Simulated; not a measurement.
# GdP (Fm-3m): relaxing the cell for a phonon run, part 2 of 2

Aim: bring GdP (Fm-3m) to small forces and stress, as phonons need.

DFT PBEsol+U, scalar-relativistic, plane waves, PAW.

So far. Step 5 (The orders compared): The start carried on is the ferromagnetic one. Step 6 (A coarse first look): The coarse mesh shows no gap and a pressure of -3.2 GPa.

## 7. Bringing the structure to rest

The cell and atoms are relaxed, since residual forces and stress would shift the frequencies.

The input, input.yaml:

```yaml
crystal:
  lattice:
    - [0.0, 2.8699375197, 2.8699375197]
    - [2.8699375197, 0.0, 2.8699375197]
    - [2.8699375197, 2.8699375197, 0.0]
  atoms:
    - { symbol: Gd, position: [0.0, 0.0, 0.0], spin: 7.71 }
    - { symbol: P, position: [0.5, 0.5, 0.5], spin: -0.11 }
kpoints:
  mp_grid: { grid: [12, 12, 12] }
hamiltonian:
  xc: pbesol
  hubbard: { sites: [{ species: Gd, l: f, u_eff: 6.0 }] }
scf:
  occupations: { method: gaussian, width: 0.1 }
output:
  forces: true
  stress: true
  eigenvalues: true
  populations: true
  write_density: true
  write_potential: true
  elf: true
  volumetric_format: npy
magnetization:
  spin_polarized: true
relax:
  adjacent_minimum: "off"
  f_tol: 0.005
  max_steps: 80
  cell: { stress_tol: 0.05 }
```

Launch:

```console
> dft run input.yaml --threads 8 --pin off --max-ram 14336MiB --backend cpu --events-out ev --progress --plain --runs-dir out
```

Numbers of over 12 decimals in the logs are rounded to 6 here.

What it wrote:

```text
[...]
Crystal: 2 atoms, lattice volume = 47.277 Å³
Basis set: ecut = 420 eV, 941 PW (Γ), exchange–correlation on 60×60×60 points (8 copies of the dense FFT grid, shifted against one another)
Bands: 20, of which v1, the nominal top of the filled ones, is band 12 counted from 1 (11 counted from 0)
Symmetry: 48 space group operations
[...]
k-points: 72 of 1728
[...]
Starting moments: Σ|m| = 7.82 μB on 2 of 2 sites
[...]
SCF iter  11: F=-9971.090033 eV  HF=-9971.090033 eV  |F-HF|=5.46e-12  |Δ(HF+E_count)|=  7.28e-11  Δρ=7.15e-8 (↑4.92e-8 ↓7.15e-8)  dr2=4.51e-12  dr2_m=4.60e-13  M=6.999 μB ∫|m|=7.219 μB  ethr=1.00e-12  ⟨swp⟩=4.7  Hψ=12228  notcnv=0
SCF 1 converged in 11 iterations: F = -9971.090033 eV  dr2 = 4.51e-12
[...]
relax step   1: F+E_penalty+E_count = -9971.09003298 eV  Δ(F+E_penalty+E_count) = +0.000e0 eV  max|allowed force component| = 3.155e-30 eV/Å  Δτ_max = 0.0000 Å  P = -3.212 GPa  Ω = 47.277 Å³  (11 SCF iters, accepted)
Crystal: 2 atoms, lattice volume = 43.358 Å³
Basis set: ecut = 420 eV, 869 PW (Γ), exchange–correlation on 60×60×60 points (8 copies of the dense FFT grid, shifted against one another)
[...]
Starting moments: Σ|m| = 7.82 μB on 2 of 2 sites; this step starts from the density that it was given
[...]
SCF iter   7: F=-9971.081253 eV  HF=-9971.081253 eV  |F-HF|=1.57e-8  |Δ(HF+E_count)|=   8.21e-8  Δρ=4.19e-6 (↑4.04e-6 ↓4.19e-6)  dr2=3.33e-8  dr2_m=7.09e-10  M=6.998 μB ∫|m|=7.207 μB  ethr=8.70e-10  ⟨swp⟩=10.4  Hψ=21470  notcnv=0
SCF 2 converged in 7 iterations: F = -9971.081253 eV  dr2 = 3.33e-8
  Residual-converged pass: ⟨swp⟩=1.1  Hψ=3468  notcnv=0  max |occ|·‖R‖ = 7.0e-9 eV (tolerance 1.0e-8 eV)  dr2=3.33e-8  dr2_m=7.09e-10  dr2_onsite=5.15e-8  max |Δocc| = 1.7e-11
relax step   2: F+E_penalty+E_count = -9971.08125335 eV  Δ(F+E_penalty+E_count) = +8.780e-3 eV  max|allowed force component| = 9.696e-31 eV/Å  Δτ_max = 0.0000 Å  P = +4.521 GPa  Ω = 43.358 Å³  energy of the carried Pulay correction = +7.973e-4 eV  (7 SCF iters, dr2 threshold 2.00e-7 eV, rejected (line search))
Crystal: 2 atoms, lattice volume = 45.566 Å³
Basis set: ecut = 420 eV, 893 PW (Γ), exchange–correlation on 60×60×60 points (8 copies of the dense FFT grid, shifted against one another)
[...]
SCF iter  10: F=-9971.109157 eV  HF=-9971.109157 eV  |F-HF|=5.46e-12  |Δ(HF+E_count)|=  1.27e-11  Δρ=6.09e-8 (↑6.09e-8 ↓4.75e-8)  dr2=8.05e-13  dr2_m=1.08e-12  M=6.999 μB ∫|m|=7.214 μB  ethr=1.00e-12  ⟨swp⟩=6.1  Hψ=14927  notcnv=0
SCF 3 converged in 10 iterations: F = -9971.109157 eV  dr2 = 8.05e-13
relax step   3: F+E_penalty+E_count = -9971.10915675 eV  Δ(F+E_penalty+E_count) = -1.912e-2 eV  max|allowed force component| = 1.157e-29 eV/Å  Δτ_max = 0.0000 Å  P = -0.220 GPa  Ω = 45.566 Å³  energy of the carried Pulay correction = +3.397e-4 eV  (10 SCF iters, accepted)
[...]
relax step   4: F+E_penalty+E_count = -9971.10926016 eV  Δ(F+E_penalty+E_count) = -1.034e-4 eV  max|allowed force component| = 8.415e-30 eV/Å  Δτ_max = 0.0000 Å  P = +0.012 GPa  Ω = 45.445 Å³  energy of the carried Pulay correction = +3.642e-4 eV  (4 SCF iters, dr2 threshold 1.21e-7 eV, accepted)
Basis set: ecut = 420 eV, 893 PW (Γ), exchange–correlation on 54×54×54 points (8 copies of the dense FFT grid, shifted against one another)
[...]
SCF iter   6: F=-9971.108957 eV  HF=-9971.108957 eV  |F-HF|=1.82e-12  |Δ(HF+E_count)|=  2.18e-11  Δρ=6.02e-8 (↑5.45e-8 ↓6.02e-8)  dr2=5.40e-12  dr2_m=1.52e-13  M=6.999 μB ∫|m|=7.213 μB  ethr=1.00e-12  ⟨swp⟩=6.1  Hψ=14035  notcnv=0
SCF 5 converged in 6 iterations: F = -9971.108957 eV  dr2 = 5.40e-12
relax step   5: F+E_penalty+E_count = -9971.10895704 eV  Δ(F+E_penalty+E_count) = +3.031e-4 eV  max|allowed force component| = 8.546e-31 eV/Å  Δτ_max = 0.0000 Å  P = +0.004 GPa  Ω = 45.445 Å³  stress off target by 3.94e-3 GPa  SCF on the basis re-selected at this cell (its energy is not comparable with the rows above)  (6 SCF iters)
basis re-selected at this cell: Δ(F+E_penalty+E_count) = +3.031e-4 eV, ΔP = -0.008 GPa vs the last step (what re-selecting the basis moved, of the pressure what is left beyond the Pulay correction that the steps carried, after the strain that the cell walked since its last selection, with what the two solves' SCF thresholds leave and, on support functions, any second-order correction that the steps lacked; it is no measure of the basis error at this ecutwfc). The dense FFT grid was sized anew with the basis: this SCF ran on 27×27×27 points, the steps before it on 30×30×30, so part of this shift can come from that change (see relax.cell in the input reference). [rest of the remark cut]
SCF converged after 6 iterations
Magnetization: 6.9989 μB (14.9994 up, 8.0006 down)
Absolute magnetization: 7.2133 μB (∫|ρ↑−ρ↓|, with the PAW one-centre terms)
[...]
Per-site moments (μB) at R_I (Å): [(7.000469, 1.168362), (-0.100109, 1.168362)]
Free energy (F): -9971.108957 eV
[...]
Internal energy: -9971.107730 eV  (E = F + TS)
E sigma→0 (E₀):  -9971.108344 eV
Entropy (-TS):   -0.001227 eV (-0.613 meV/atom)
Fermi energy:    11.416066 eV
[...]
--- Stress (GPa, compression-positive) ---
        0.003943      -0.000000      -0.000000
       -0.000000       0.003943      -0.000000
       -0.000000      -0.000000       0.003943
  P = ⅓ Tr σ = 0.0039 GPa (0.039 kbar)
--- Band table (eV; the first three rows and the last of 144) ---
  k-point 0 ↑: bands = [... 8 lower, 4.0658, 4.1509, 4.1509, 4.1509, 12.1289, 12.1289, 12.1289, 12.6037, ... 4 higher]
  k-point 1 ↑: bands = [... 8 lower, 4.0690, 4.1468, 4.1468, 4.1510, 11.3298, 11.5439, 11.5439, 12.7976, ... 4 higher]
  k-point 2 ↑: bands = [... 8 lower, 4.0788, 4.1361, 4.1361, 4.1515, 10.1833, 10.7649, 10.7649, 13.1677, ... 4 higher]
  k-point 71 ↓: bands = [... 8 lower, 14.2717, 14.2717, 15.2817, 15.2852, 15.2852, 15.3613, 15.3797, 15.8261, ... 4 higher]
Occupation matrices written to <dir>
--- Relaxed structure (4 steps of the walk, 3 accepted, 1 SCFs on fresh bases) ---
  F+E_penalty+E_count = -9971.10895704 eV   max|allowed force component| = 8.546e-31 eV/Å   (the final SCF, on the basis selected at the relaxed cell)
  cell:  # Å, volume = 45.4454 Å³
    - [0, 2.832392, 2.832392]
    - [2.832392, 0, 2.832392]
    - [2.832392, 2.832392, 0]
  atoms:
    - { symbol: Gd, position: [0, 0, 0] }
    - { symbol: P, position: [0.500000, 0.500000, 0.5] }
--- Löwdin populations: 2 sites ---
  site symbol       q [e]    m [muB]
     0     Gd     17.6517     7.1411
     1      P      5.3096    -0.1441
  spilling = 0.001682 (of n_electrons = 23.000000)
```

Wall time 10 s (8 threads of AMD EPYC 7R43, shared host); peak memory 0.63 GiB.

Relaxation path:

```tsv
step	energy less that of the first step (eV)	largest force component (eV/Å)	pressure (GPa)	volume (Å³)
1	0.0000	0.0000	-3.21	47.28
2	0.0088	0.0000	4.52	43.36
3	-0.0191	0.0000	-0.22	45.57
4	-0.0192	0.0000	0.01	45.45
5*	-0.0189	0.0000	0.00	45.45
```

Relaxation steps marked * repeat the geometry before them on a plane-wave basis chosen anew for their cell, so energy and pressure can jump there. Relaxation step 2 was tried and not accepted.

The run keeps the 48 symmetry operations that it works with, so distortions that break them were not tested.

```tsv
conventional cell, symmetrised	before	after	change
a (Å)	5.740	5.665	-1.3 %
b (Å)	5.740	5.665	-1.3 %
c (Å)	5.740	5.665	-1.3 %
volume (Å³/atom)	23.64	22.72	-3.9 %
```

Final coordinates:

```xyz
2
Lattice="0.0000 2.8324 2.8324 2.8324 0.0000 2.8324 2.8324 2.8324 0.0000" Properties=species:S:1:pos:R:3 pbc="T T T"
Gd    0.0000    0.0000    0.0000
P     2.8324    2.8324    2.8324
```

Numbers from this step:

| Property | Result |
| --- | --- |
| magnetization | 6.999 μB |
| absolute magnetization | 7.213 μB |
| site moments | 7.000, -0.1001 μB |
| pressure | 0.003943 GPa |
| volume per atom | 22.72 Å³ |

Spin density in the ac plane of the conventional cell at fractional y = 0.000, with atoms of Gd and P within 0.2 Å of it.

Ten even steps from '_' (0 e/Å³) to '@' (13 e/Å³), each cell a mean:
```
##::________________________..++
..____________________________..
________________________________
________________________________
________________________________
________________________________
______________::==..____________
____________..##@@==____________
____________..++##::____________
______________....______________
________________________________
________________________________
________________________________
________________________________
==..__________________________::
@@==________________________..##
```
Columns run along a (5.7 Å), rows up along c (5.7 Å), edges of the conventional cell, whose origin can differ from the input's. Atoms in or near the plane, at fractional coordinates: Gd at (0.00, 0.00), Gd at (0.50, 0.50), P at (0.50, 0.00), P at (0.00, 0.50).

ELF in the ac plane of the conventional cell at fractional y = 0.000, with atoms of Gd and P within 0.2 Å of it. It is the smooth field of the valence electrons, not physical close to the nuclei.

Values, 16 rows by 16 columns, each cell a mean:
```
0.59 0.80 0.68 0.28 0.43 0.78 0.67 0.20 0.09 0.45 0.80 0.63 0.26 0.48 0.79 0.67
0.81 0.75 0.46 0.17 0.39 0.75 0.80 0.67 0.63 0.78 0.81 0.60 0.21 0.29 0.64 0.79
0.53 0.39 0.17 0.11 0.32 0.62 0.75 0.78 0.78 0.77 0.70 0.47 0.16 0.12 0.29 0.48
0.27 0.23 0.19 0.16 0.21 0.32 0.39 0.43 0.43 0.41 0.36 0.25 0.16 0.16 0.21 0.26
0.64 0.62 0.55 0.37 0.16 0.11 0.17 0.28 0.32 0.23 0.13 0.11 0.25 0.47 0.60 0.63
0.78 0.81 0.77 0.55 0.19 0.17 0.46 0.68 0.71 0.59 0.30 0.13 0.36 0.70 0.81 0.80
0.34 0.62 0.81 0.62 0.23 0.39 0.75 0.80 0.76 0.80 0.59 0.23 0.41 0.77 0.78 0.45
0.02 0.34 0.78 0.64 0.27 0.53 0.81 0.59 0.36 0.76 0.71 0.32 0.43 0.78 0.63 0.09
0.09 0.45 0.80 0.63 0.26 0.48 0.79 0.67 0.59 0.80 0.68 0.28 0.43 0.78 0.67 0.20
0.63 0.78 0.81 0.60 0.21 0.29 0.64 0.79 0.81 0.75 0.46 0.17 0.39 0.75 0.80 0.67
0.78 0.77 0.70 0.47 0.16 0.12 0.29 0.48 0.53 0.39 0.17 0.11 0.32 0.62 0.75 0.78
0.43 0.41 0.36 0.25 0.16 0.16 0.21 0.26 0.27 0.23 0.19 0.16 0.21 0.32 0.39 0.43
0.32 0.23 0.13 0.11 0.25 0.47 0.60 0.63 0.64 0.62 0.55 0.37 0.16 0.11 0.17 0.28
0.71 0.59 0.30 0.13 0.36 0.70 0.81 0.80 0.78 0.81 0.77 0.55 0.19 0.17 0.46 0.68
0.76 0.80 0.59 0.23 0.41 0.77 0.78 0.45 0.34 0.62 0.81 0.62 0.23 0.39 0.75 0.80
0.36 0.76 0.71 0.32 0.43 0.78 0.63 0.09 0.02 0.34 0.78 0.64 0.27 0.53 0.81 0.59
```
Columns run along a (5.7 Å), rows up along c (5.7 Å), edges of the conventional cell, whose origin can differ from the input's. Atoms in or near the plane, at fractional coordinates: Gd at (0.00, 0.00), Gd at (0.50, 0.50), P at (0.50, 0.00), P at (0.00, 0.50).

Electrostatic potential energy in the ac plane of the conventional cell at fractional y = 0.000, with atoms of Gd and P within 0.2 Å of it. With pseudopotentials it is smooth inside the atoms' cores, unlike the true potential.

Values in eV, 16 rows by 16 columns, each cell a mean:
```
-41 -34 -17   3  10   5 -22 -51 -54 -39  -5   9   8  -7 -28 -38
-30 -23  -6   7  12  10  -2 -22 -28 -12   6  12  10   2 -16 -28
 -9  -3   6  11  13  13  10   5   3   7  12  13  12   9   2  -7
  7   9  11  13  14  13  12  10   9  11  13  14  14  12  10   8
  9  10  13  14  13  11   7   3   2   5   9  12  14  13  12   9
 -8   1  10  13  11   6  -6 -17 -20 -12   1   9  13  12   6  -5
-45 -26   1  10   9  -3 -23 -34 -36 -29 -12   5  11   7 -12 -39
-55 -45  -8   9   7  -9 -30 -41 -43 -36 -20   2   9   3 -28 -54
-54 -39  -5   9   8  -7 -28 -38 -41 -34 -17   3  10   5 -22 -51
-28 -12   6  12  10   2 -16 -28 -30 -23  -6   7  12  10  -2 -22
  3   7  12  13  12   9   2  -7  -9  -3   6  11  13  13  10   5
  9  11  13  14  14  12  10   8   7   9  11  13  14  13  12  10
  2   5   9  12  14  13  12   9   9  10  13  14  13  11   7   3
-20 -12   1   9  13  12   6  -5  -8   1  10  13  11   6  -6 -17
-36 -29 -12   5  11   7 -12 -39 -45 -26   1  10   9  -3 -23 -34
-43 -36 -20   2   9   3 -28 -54 -55 -45  -8   9   7  -9 -30 -41
```
Columns run along a (5.7 Å; values clipped at the 3rd and 97th percentile), rows up along c (5.7 Å), edges of the conventional cell, whose origin can differ from the input's. Atoms in or near the plane, at fractional coordinates: Gd at (0.00, 0.00), Gd at (0.50, 0.50), P at (0.50, 0.00), P at (0.00, 0.50).

In this step the volume went from 23.64 to 22.72 Å³/atom.

## 8. Relaxing to small forces for the phonons

Phonons need a cell at rest on their own settings, so the relaxation is repeated with tight tolerances on forces and stress, using the mesh and the filling of the phonon run that follows.

input.yaml, the sections that differ from step 7:

```yaml
crystal:
  lattice:
    - [0.0, 2.8323918353, 2.8323918353]
    - [2.8323918353, 0.0, 2.8323918353]
    - [2.8323918353, 2.8323918353, 0.0]
  atoms:
    - { symbol: Gd, position: [0.0, 0.0, 0.0], spin: 7.7 }
    - { symbol: P, position: [0.5, 0.5, 0.5], spin: -0.11 }
scf:
  occupations: { method: gaussian, width: 0.15 }
output:
  forces: true
  stress: true
  eigenvalues: true
  populations: true
relax:
  adjacent_minimum: "off"
  f_tol: 0.001
  max_steps: 60
  cell: { stress_tol: 0.01 }
# kpoints, hamiltonian, magnetization: as in step 7
```

What it wrote:

```text
[...]
Crystal: 2 atoms, lattice volume = 45.445 Å³
Basis set: ecut = 420 eV, 893 PW (Γ), exchange–correlation on 54×54×54 points (8 copies of the dense FFT grid, shifted against one another)
Bands: 20, of which v1, the nominal top of the filled ones, is band 12 counted from 1 (11 counted from 0)
Symmetry: 48 space group operations
[...]
cell:  # Å, volume = 45.4454 Å³
    - [0.0, 2.8323918353, 2.8323918353]
    - [2.8323918353, 0.0, 2.8323918353]
    - [2.8323918353, 2.8323918353, 0.0]
  atoms:
    - { symbol: Gd, position: [0.0, 0.0, 0.0] }
    - { symbol: P, position: [0.5, 0.5, 0.5] }
--- Löwdin populations: 2 sites ---
  site symbol       q [e]    m [muB]
     0     Gd     17.6519     7.1413
     1      P      5.3094    -0.1429
  spilling = 0.001683 (of n_electrons = 23.000000)
[key lines of the parts left out:]
SCF converged after 6 iterations
Magnetization: 7.0003 μB (15.0001 up, 7.9999 down)
Free energy (F): -9971.109694 eV
Fermi energy:    11.409322 eV
P = ⅓ Tr σ = 0.0005 GPa (0.005 kbar)
```

Run time: 3.9 s. Hardware: 8 threads; peak memory 0.59 GiB; 25 s of CPU time.

Little changed from the start: no atom moved by 0.005 Å and no cell edge by 0.1 %.

Numbers from this step:

* magnetization: 7.000 μB
* site moments: 7.001, -0.09923 μB
* pressure: 4.85e-4 GPa

The forces vanish by symmetry and the pressure is 0.000 GPa, within the tolerances set. The cell now holds 22.72 Å³/atom.

## 9. Results

```yaml
space_group_after_relaxation_within_0p01_a: Fm-3m
lattice_constant_a: 5.665 Å
lattice_constant_b: 5.665 Å
lattice_constant_c: 5.665 Å
volume_per_atom: 22.7 Å³
```

**Reading.** The forces vanish by symmetry and the pressure is 0.000 GPa, within the tolerances set. The cell now holds 22.72 Å³/atom. The relaxation keeps the symmetry of its start, so it says nothing on stability against lower symmetry. The magnetic start carried on was not the lowest tried: another (antiferromagnetic, q = (0.5, 0.5, 0.5)) ended 1.9 meV/atom lower in single points. The magnetic state is the one that the run reached from its starting moments; a lower one was not ruled out. Spin-orbit coupling is left out, which can matter for the heavy elements here.

[Logs are printed without paths, hosts, clocks, repeated set-up lines and the standing remarks that a program may print on its own settings, such as how far it seeks lower states.]

[Hosts, paths, dates, database ids (printed as entryN), source tags and the programs' standing remarks are cut or masked in the printed files.]
